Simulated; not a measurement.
# BaZrS3 (Pnma): the dielectric response by several routes, part 2 of 2

Aim: the electronic dielectric constant of BaZrS3 (Pnma) by perturbation theory, a sum over states and the RPA step of G0W0.

Linear response on PBE, plane waves, PAW. Known limits of the many-body steps: not at the basis limit; no spin-orbit coupling; coarse k mesh.

So far. Step 2 (Response to a homogeneous field): One over ε∞ averages 0.10, well under the quarter of exact exchange in PBE0, which by this rule of thumb may open the gap too far. Step 3 (Independent-particle spectrum): The sum gives ε∞ = 10.31, 10.33 and 10.20 without local fields.

### Step 3. Independent-particle spectrum (continued)

Level of this step: independent-particle optics on PBE, plane waves, PAW.

Independent particles, no local fields, Gaussian width 0.2 eV. Loss function against photon energy; read off at these points:

| photon energy (eV) | xx | yy | zz |
| --- | --- | --- | --- |
| 0.0 | 0 | 0 | 0 |
| 1.0 | 0.00155 | 0.00161 | 0.00142 |
| 2.0 | 0.0438 | 0.0418 | 0.0422 |
| 3.0 | 0.0637 | 0.0592 | 0.0624 |
| 4.0 | 0.182 | 0.181 | 0.193 |
| 5.0 | 0.110 | 0.115 | 0.108 |
| 6.0 | 0.145 | 0.136 | 0.144 |
| 7.0 | 0.169 | 0.161 | 0.180 |
| 8.0 | 0.228 | 0.205 | 0.192 |
| 9.0 | 0.279 | 0.288 | 0.241 |
| 10.0 | 0.410 | 0.420 | 0.438 |
| 11.0 | 0.529 | 0.531 | 0.522 |
| 12.0 | 0.557 | 0.562 | 0.584 |
| 13.0 | 0.459 | 0.475 | 0.505 |
| 14.0 | 0.597 | 0.664 | 0.636 |
| 14.5 | 0.741 | 0.672 | 0.711 |
| 15.0 | 0.670 | 0.730 | 0.681 |
| 16.0 | 0.587 | 0.562 | 0.586 |
| 17.0 | 0.416 | 0.461 | 0.444 |
| 18.0 | 0.583 | 0.563 | 0.568 |
| 19.0 | 0.677 | 0.680 | 0.710 |
| 20.0 | 1.74 | 1.73 | 1.81 |
| 21.0 | 2.85 | 3.01 | 2.91 |
| 21.5 | 4.06 | 4.20 | 3.92 |
| 21.6 | 3.97 | 4.23 | 3.83 |
| 22.0 | 3.43 | 3.36 | 3.27 |
| 23.0 | 1.89 | 1.79 | 1.86 |
| 24.0 | 1.10 | 1.17 | 1.20 |
| 25.0 | 0.613 | 0.570 | 0.599 |

### Step 4. RPA screening from the G0W0 run

G0W0 replaces the xc potential by the self-energy, built once from these orbitals. Only a window of levels is corrected, while the sums run over the empty bands that the input names.

This step: G0W0 on PBE, plane waves, PAW.

Contents of input.yaml:

```yaml
crystal:
  lattice:
    - [7.054, 0.0, 0.0]
    - [0.0, 9.9736, 0.0]
    - [0.0, 0.0, 7.061]
  atoms:
    - { symbol: Ba, position: [0.0467139228, 0.25, 0.0083856206] }
    - { symbol: Ba, position: [0.4532860772, 0.75, 0.5083856206] }
    - { symbol: Ba, position: [0.5467139228, 0.25, 0.4916143794] }
    - { symbol: Ba, position: [0.9532860772, 0.75, 0.9916143794] }
    - { symbol: Zr, position: [0.0, 0.0, 0.5] }
    - { symbol: Zr, position: [0.5, 0.0, 0.0] }
    - { symbol: Zr, position: [0.5, 0.5, 0.0] }
    - { symbol: Zr, position: [0.0, 0.5, 0.5] }
    - { symbol: S, position: [0.9940911329, 0.25, 0.5669055681] }
    - { symbol: S, position: [0.5059088671, 0.75, 0.0669055681] }
    - { symbol: S, position: [0.4940911329, 0.25, 0.9330944319] }
    - { symbol: S, position: [0.0059088671, 0.75, 0.4330944319] }
    - { symbol: S, position: [0.2103586645, 0.9652862086, 0.7887166129] }
    - { symbol: S, position: [0.2896413355, 0.0347137914, 0.2887166129] }
    - { symbol: S, position: [0.7103586645, 0.5347137914, 0.7112833871] }
    - { symbol: S, position: [0.7896413355, 0.4652862086, 0.2112833871] }
    - { symbol: S, position: [0.7896413355, 0.0347137914, 0.2112833871] }
    - { symbol: S, position: [0.7103586645, 0.9652862086, 0.7112833871] }
    - { symbol: S, position: [0.2896413355, 0.4652862086, 0.2887166129] }
    - { symbol: S, position: [0.2103586645, 0.5347137914, 0.7887166129] }
kpoints:
  mp_grid: { grid: [2, 2, 2] }
hamiltonian:
  xc: pbe
scf:
  occupations: { method: fixed }
gw:
  n_empty_bands: 1482
  ecut_chi: 120.0
  qp_bands: [v2, c2]
  qp_kpoints: band_edges
  screening: { model: contour_deformation }
```

Launch:

```sh
dft run input.yaml --threads 32 --pin off --max-ram 129024MiB --backend cuda --events-out ev --progress --plain --runs-dir out --devices 1 --max-vram 157GiB  # rebuilt from the run's record
```

Numbers of over 12 decimals in the logs are rounded to 6 here.

What it wrote:

```text
GPUs: using 1 of 1 available (devices: 1).
[...]
GPU FFT provider: cuFFT
GPU libraries: cuBLAS 13.8.1, cuFFT 12.4.0, cuSOLVER 12.3.2
[...]
Crystal: 20 atoms, lattice volume = 496.768 Å³
Basis set: ecut = 420 eV, 9753 PW (Γ)
Bands: 100, of which v1, the nominal top of the filled ones, is band 80 counted from 1 (79 counted from 0)
Symmetry: 8 space group operations
[...]
k-points: 8
[...]
1    82      9.5095   -10.4590    -4.6525   -15.4776  0.7230     9.8809     9.8756  root
[...]
7    79      7.0596   -17.4520     2.2352   -14.7556  0.7114     6.5896     6.5984  root
     7    80      7.0596   -17.4520     2.2352   -14.7556  0.7114     6.5896     6.5984  root
     7    81      9.5789   -10.6114    -4.6955   -15.6799  0.7222     9.9584     9.9520  root
     7    82      9.5789   -10.6114    -4.6955   -15.6799  0.7222     9.9584     9.9520  root
[key lines of the parts left out:]
SCF converged after 6 iterations
Free energy (F): -51395.116155 eV
Fermi energy:    7.472871 eV
```

The job ended after 24 s (1 × NVIDIA GB200 with 32 threads of Arm Neoverse V2, shared host; peak memory 6.7 GiB; 86 s of CPU time).

This step gave:

```yaml
bands_summed: 1562
rpa_eps_infinity_on_this_mesh_eigenvalues: 11.57, 12.65, 14.72
plane_waves_in_the_screening_matrix: 1465
g0w0_gap_on_the_mesh: 1.793 eV
k_of_the_valence_top: 0, 0, 0
k_of_the_conduction_bottom: 0, 0, 0
starting_gap_on_the_mesh: 0.9741 eV
least_direct_g0w0_gap_on_the_computed_points: 1.793 eV
```

The gap on the mesh goes from 0.97 eV to 1.79 eV, a correction of +0.82 eV. Between the two edge states, bare exchange in place of the xc potential would open the gap by 7.35 eV, and correlation takes back 6.53 eV.

Mean over the mesh in bins of 0.25 1/Å. The static inverse dielectric function, diagonal by length of q+G:

| length of q+G (Å⁻¹) | static inverse dielectric function, diagonal |
| --- | --- |
| 0.31 | 0.149 |
| 0.51 | 0.193 |
| 0.71 | 0.249 |
| 1.00 | 0.333 |
| 1.28 | 0.418 |
| 1.51 | 0.482 |
| 1.77 | 0.552 |
| 2.01 | 0.613 |
| 2.27 | 0.673 |
| 2.51 | 0.719 |
| 2.77 | 0.761 |
| 2.99 | 0.792 |
| 3.23 | 0.821 |
| 3.50 | 0.850 |
| 3.75 | 0.873 |
| 4.01 | 0.894 |
| 4.24 | 0.911 |
| 4.49 | 0.928 |
| 4.74 | 0.942 |
| 5.00 | 0.954 |
| 5.25 | 0.963 |
| 5.49 | 0.971 |

### Step 5. The values together

Times are wall times on 1 × NVIDIA GB200 with 32 threads of Arm Neoverse V2, shared host, good to a factor of about two.

| method | mesh | ε∞, low | middle | high | mean | time |
| --- | --- | --- | --- | --- | --- | --- |
| perturbation theory (local fields and xc kernel) | 4×2×4 (response on 384 points) | 9.47 | 9.64 | 9.65 | 9.59 | 13 s |
| sum over states (no local fields) | 4×2×4 | 10.20 | 10.31 | 10.33 | 10.28 | 19 s |
| RPA with local fields, on the GW mesh | 2×2×2 | 11.57 | 12.65 | 14.72 | 12.98 | 24 s |

### Step 6. Summary of results

| Property | Result |
| --- | --- |
| perturbation theory (local fields and xc kernel) | 9.47, 9.64, 9.65 |
| sum over states (no local fields) | 10.20, 10.31, 10.33 |
| RPA with local fields, on the GW mesh | 11.57, 12.65, 14.72 |

Mean Born effective charge: Ba1 2.72, Zr5 7.78, S9 -3.50, S13 -3.50 e. Distinct peaks of the ε₂ (xx) stand at 3.1 and 6.6 eV; the one at 3.1 eV is strongest. The loss function (xx) has its highest peak at 21.5 eV. The sum without local fields gives 10.28 in the mean against 9.59 by perturbation theory; local fields lower ε∞ and the xc kernel gives part of it back, though the sum also carries the error of its own mesh. The RPA values on the 2×2×2 mesh average 1.35 times those of perturbation theory (means 12.98 and 9.59, which can hide unlike anisotropies). Without the xc kernel RPA should lie a little lower; it lies higher here. Perturbation theory sums its response on a denser mesh of its own, so the coarser sum of the GW run is the likely cause. PBE usually puts the gap too low, which tends to raise ε∞. Ions are clamped, so the lattice part of the static constant is not in these numbers.

[Paths, hosts, dates, memory and timing lines, banners, echoed tables and standing remarks are left out of the program output.]

[Logs are printed without paths, hosts, clocks, repeated set-up lines and the standing remarks that a program may print on its own settings, such as how far it seeks lower states.]

[Runs of the session that timed out or met a known fault of the program may be left out.]

[Cells called generated may have been cut or substituted from an entry of the Crystallography Open Database or the Materials Project.]

[Hosts, paths, dates, database ids (printed as entryN), source tags and the programs' standing remarks are cut or masked in the printed files.]
